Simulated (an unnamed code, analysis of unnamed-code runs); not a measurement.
# Does Re_Ti go to the (010) surface of TiO2?, part 2 of 2

Question: does neutral Re_Ti prefer the (010) surface of TiO2 or the inside, and by how much? The same defect is put at one site in each of several layers from the top towards the middle of one slab. Model: a cell of 96 host atoms with 1 Ti taken out and 1 Re put in.

unnamed code; plane-wave PAW DFT, PBEsol; a slab with vacuum, neutral defects.

So far. Step 2 (The clean slab): On a dense mesh the slab's energy differs by under 1 meV an atom, so the sampling is kept; the layers are compared at one sampling, where most of this error should cancel, which was not tested. Step 3 (Does the supercell reconstruct?): Atoms end at most 0.00 Å from the small cell's positions, so the small cell's structure is at least a local minimum.

In doubt: warnings of the run leave room for a lower electronic state (step 4), so energies may not be the lowest and differences between runs may mislead.

## 4. The defect, layer by layer (continued)

Level of this step: plane-wave PAW DFT, PBEsol, periodic cell with vacuum; relaxation of a neutral defect in a slab; PAW set soft_1 (unnamed code).

Relaxation path:

| step | energy less that of the first step (eV) | largest force component (eV/Å) |
| --- | --- | --- |
| 1 | 0.0000 | 3.6840 |
| 2 | -1.6554 | 1.3029 |
| 3 | -2.1359 | 0.5114 |
| 4 | -2.2528 | 0.5605 |
| 5 | -2.3923 | 0.3622 |
| 6 | -2.4411 | 0.2357 |
| 7 | -2.3769 | 1.3986 |
| 8 | -2.4761 | 0.1189 |
| 9 | -2.4787 | 0.1312 |
| 10 | -2.4813 | 0.1083 |
| 11 | -2.4827 | 0.0789 |
| 12 | -2.4846 | 0.0699 |
| 13 | -2.4870 | 0.0607 |
| 14 | -2.4891 | 0.0688 |
| 15 | -2.4912 | 0.0412 |
| 16 | -2.4900 | 0.1269 |
| 17 | -2.4927 | 0.0586 |
| 18 | -2.4932 | 0.0572 |
| 19 | -2.4946 | 0.0284 |
| 20 | -2.4946 | 0.0282 |

Relaxation steps 7, 16 were tried and not accepted.

The atoms that moved most (Å, from the sites as typed, ahead of the random displacement, the mean shift of all atoms taken out):

| atom | dx | dy | dz | length |
| --- | --- | --- | --- | --- |
| Ti32 | -0.061 | -0.163 | 0.131 | 0.218 |
| O94 | 0.105 | 0.102 | 0.161 | 0.217 |
| Re6 | 0.112 | 0.169 | -0.025 | 0.204 |
| O17 | 0.065 | 0.042 | -0.135 | 0.156 |
| O95 | 0.132 | 0.038 | 0.042 | 0.144 |
| Ti79 | 0.117 | 0.050 | 0.066 | 0.143 |
| Ti31 | -0.048 | 0.120 | -0.053 | 0.139 |
| O89 | 0.081 | 0.057 | 0.068 | 0.120 |

Neighbours of Re6 at the end:

| atom | distance (Å) |
| --- | --- |
| O47 | 1.824 |
| O17 | 1.883 |
| O19 | 1.899 |
| O94 | 2.016 |
| O68 | 2.017 |
| Ti32 | 2.643 |
| Ti31 | 3.316 |
| O45 | 3.364 |
| O21 | 3.383 |
| O66 | 3.387 |

All relaxations:

| layer | depth (Å) | moment (μB) | outcome | structures computed | largest displacement from the input (Å) | time |
| --- | --- | --- | --- | --- | --- | --- |
| 1 | 0.84 | 1 | converged | 20 | 0.22 | 1.9 min |
| 2 | 3.17 | 1 | converged | 14 | 0.20 | 70 s |

The relaxation ends 26 meV an atom lower than the displaced start, with a largest force component of 0.028 eV/Å.

## 5. Energies and states

Single points on the relaxed structures give the energies, all at one sampling, and show where the defect's states lie.

layer2_M1.point.pbesol/input.yaml reads:

```yaml
crystal:
  lattice:
    - [9.0907, 0.0, 0.0]
    - [0.0, 11.039238, 0.0]
    - [0.0, 0.0, 22.0]
  atoms:
    - { symbol: Ti, position: [0.2169553, 0.33091824, 0.33502867] }
    - { symbol: Ti, position: [0.47912638, 0.41790848, 0.4403197] }
[... 29 atom lines left out ...]
    - { symbol: Re, position: [0.50809251, 0.56921072, 0.56040698] }
[... 6 atom lines left out ...]
    - { symbol: O, position: [0.38961081, 0.56316605, 0.48154884] }
[... 5 atom lines left out ...]
    - { symbol: O, position: [0.37007284, 0.68141439, 0.59126356] }
[... 20 atom lines left out ...]
    - { symbol: O, position: [0.61111629, 0.44038669, 0.51888891] }
[... 27 atom lines left out ...]
    - { symbol: O, position: [0.62151752, 0.56948969, 0.63776392] }
[... 1 atom line left out ...]
    - { symbol: O, position: [0.63861885, 0.68681179, 0.52254146] }
basis:
  ecutwfc: 420
  xc_grid: 2
hamiltonian:
  xc: pbesol
  pseudopotentials: { kind: paw, paw: { folder: soft_1 }, xc_functional: pbe }
kpoints:
  mp_grid: { grid: [2, 2, 1] }
magnetization:
  spin_polarized: true
  initial_magnetization: 1
  spin_locking: { lock_magnetization: hard }
scf:
  occupations: { method: fermi_dirac, width: 0.01 }
  max_iter: 80
output:
  forces: true
  eigenvalues: true
  eigenstates: { localisation: true }
  populations: true
checkpoint:
  write: "../layer2_M1.point.pbesol.run"
  compress: false
  write_wavefunctions: false
  write_every: 100000
```

Run with:

```
$ dft run input.yaml --threads 32 --pin off --max-ram 84787MiB --backend cuda --events-out ev --progress --plain --runs-dir out --max-vram 78GiB
```

The program printed:

```text
[...]
Crystal: 96 atoms, lattice volume = 2207.797 Å³
Basis set: ecut = 420 eV, 43131 PW (Γ), exchange–correlation on 128×150×300 points (8 copies of the dense FFT grid, shifted against one another)
Bands: 482, of which v1, the nominal top of the filled ones, is band 386 counted from 1 (385 counted from 0)
[...]
spin=Collinear: Resta preconditioning applied to the charge; magnetization (m = ρ↑ − ρ↓) channel mixes plain (no charge-response kernel on spin).
SCF iter   2: F=—  HF=-123446.791238 eV  |F-HF|=—  |Δ(HF+E_count)|=    1.31e2  Δρ=1.92e-2 (↑1.88e-2 ↓1.92e-2)  dr2=3.51e1  dr2_m=9.24e-2  M=1.000 μB ∫|m|=1.041 μB  β_m=0.33  ethr=3.10e-3  ⟨swp⟩=4.0  H [...]
[...]
SCF iter   4: F=—  HF=-123440.135672 eV  |F-HF|=—  |Δ(HF+E_count)|=   4.86e-1  Δρ=9.71e-3 (↑9.63e-3 ↓9.71e-3)  dr2=1.04e1  dr2_m=5.30e-3  M=1.000 μB ∫|m|=1.089 μB  β_m=0.47  ethr=1.24e-3  ⟨swp⟩=4.1  H [...]
SCF iter   5: F=—  HF=-123438.750749 eV  |F-HF|=—  |Δ(HF+E_count)|=    1.38e0  Δρ=3.24e-3 (↑3.14e-3 ↓3.24e-3)  dr2=1.07e0  dr2_m=8.00e-4  M=1.000 μB ∫|m|=1.134 μB  β_m=0.50  ethr=1.24e-3  ⟨swp⟩=6.0  H [...]
[...]
SCF 1 converged in 19 iterations: F = -123438.703595 eV  dr2 = 5.32e-9
[...]
SCF converged after 19 iterations
[...]
--- Löwdin populations: 96 sites ---
[...]
spilling = 0.003443 (of n_electrons = 771.000000)
[...]
```

Elapsed: 14 s, on 1 × NVIDIA GB200 with 32 threads of Arm Neoverse V2, shared host; peak memory 5.4 GiB; 2.6 min of CPU time.

From eigenstates.tsv, first k-point; energies on the run's zero. The participation number counts the atoms that a state is spread over, of 96; bands count from 0.

| spin | band | energy (eV) | occupation | participation | largest share on | share |
| --- | --- | --- | --- | --- | --- | --- |
| down | 379 | -0.100 | 1.00 | 23.6 | O59 | 0.10 |
| down | 380 | -0.014 | 1.00 | 22.1 | O10 | 0.08 |
| down | 381 | 0.011 | 1.00 | 20.2 | O17 | 0.09 |
| down | 382 | 0.128 | 1.00 | 39.2 | O23 | 0.05 |
| down | 383 | 0.205 | 1.00 | 52.8 | O17 | 0.03 |
| down | 384 | 1.884 | 1.00 | 5.4 | Re32 | 0.38 |
| down | 385 | 2.434 | 0.00 | 6.5 | Re32 | 0.36 |
| down | 386 | 2.575 | 0.00 | 6.7 | Re32 | 0.36 |
| down | 387 | 2.833 | 0.00 | 19.8 | Ti53 | 0.14 |
| down | 388 | 2.860 | 0.00 | 25.2 | Ti8 | 0.10 |
| down | 389 | 2.887 | 0.00 | 31.4 | Ti50 | 0.08 |
| up | 380 | -0.015 | 1.00 | 21.2 | O10 | 0.08 |
| up | 381 | 0.009 | 1.00 | 20.2 | O17 | 0.09 |
| up | 382 | 0.126 | 1.00 | 38.5 | O23 | 0.05 |
| up | 383 | 0.203 | 1.00 | 52.1 | O17 | 0.03 |
| up | 384 | 1.719 | 1.00 | 5.2 | Re32 | 0.39 |
| up | 385 | 1.967 | 1.00 | 4.1 | Re32 | 0.47 |
| up | 386 | 2.260 | 0.00 | 5.6 | Re32 | 0.39 |
| up | 387 | 2.819 | 0.00 | 18.0 | Ti53 | 0.16 |
| up | 388 | 2.853 | 0.00 | 26.7 | Ti8 | 0.11 |
| up | 389 | 2.879 | 0.00 | 29.4 | Ti5 | 0.09 |
| up | 390 | 2.904 | 0.00 | 24.0 | Ti74 | 0.14 |

Under PBEsol, periodic cell with vacuum at the first k-point of a 2×2×1 Γ-centred mesh, the highest filled state is spin up, spread over 4 of 96 atoms, and the lowest empty one, 0.29 eV above it, is spin up, spread over 6 of 96 atoms.

The largest moments in the atoms' spheres: Re32 0.37, O94 0.05, Ti31 0.04, O66 0.03, Ti6 -0.02, Ti53 0.02 μB.

Against the clean slab and Ti (hcp) and Re (hcp):

| layer | depth (Å) | total moment (μB) | formation energy (eV) | against the deepest layer (eV) |
| --- | --- | --- | --- | --- |
| 1 | 0.84 | 1 | 6.08 | 0.17 |
| 2 | 3.17 | 1 | 5.91 | 0.00 |

## 6. Outcome

```json
{"highest less deepest of the layers obtained (PBEsol)": "0.17 eV", "layer of the lowest energy (PBEsol)": "2"}
```

**Reading.** Under PBEsol Re_Ti is 0.17 eV higher in layer 1 than in layer 2, 3.2 Å down, so of the sites run the one at the surface is the less favoured. The clean slab's gap at this sampling is 2.61 eV. Limits: neutral states alone; one site a layer, which need not be the same crystallographic site in every layer, at most four layers; one defect on one side of the slab, 9.1 Å from its images and with no dipole correction; the deepest layer of so thin a slab is not yet bulk, and the thickness was not varied; the in-plane lattice is the database's, not relaxed here; no adsorbates, no temperature.

[Logs are printed without paths, hosts, clocks, repeated set-up lines and the standing remarks that a program may print on its own settings, such as how far it seeks lower states.]

[Hosts, paths, dates, database ids (printed as entryN), source tags and the programs' standing remarks are cut or masked in the printed files.]

[Maps of the electrostatic potential energy from the unnamed code leave out the sawtooth potential of an applied field or a dipole correction, so their vacuum need not be flat.]
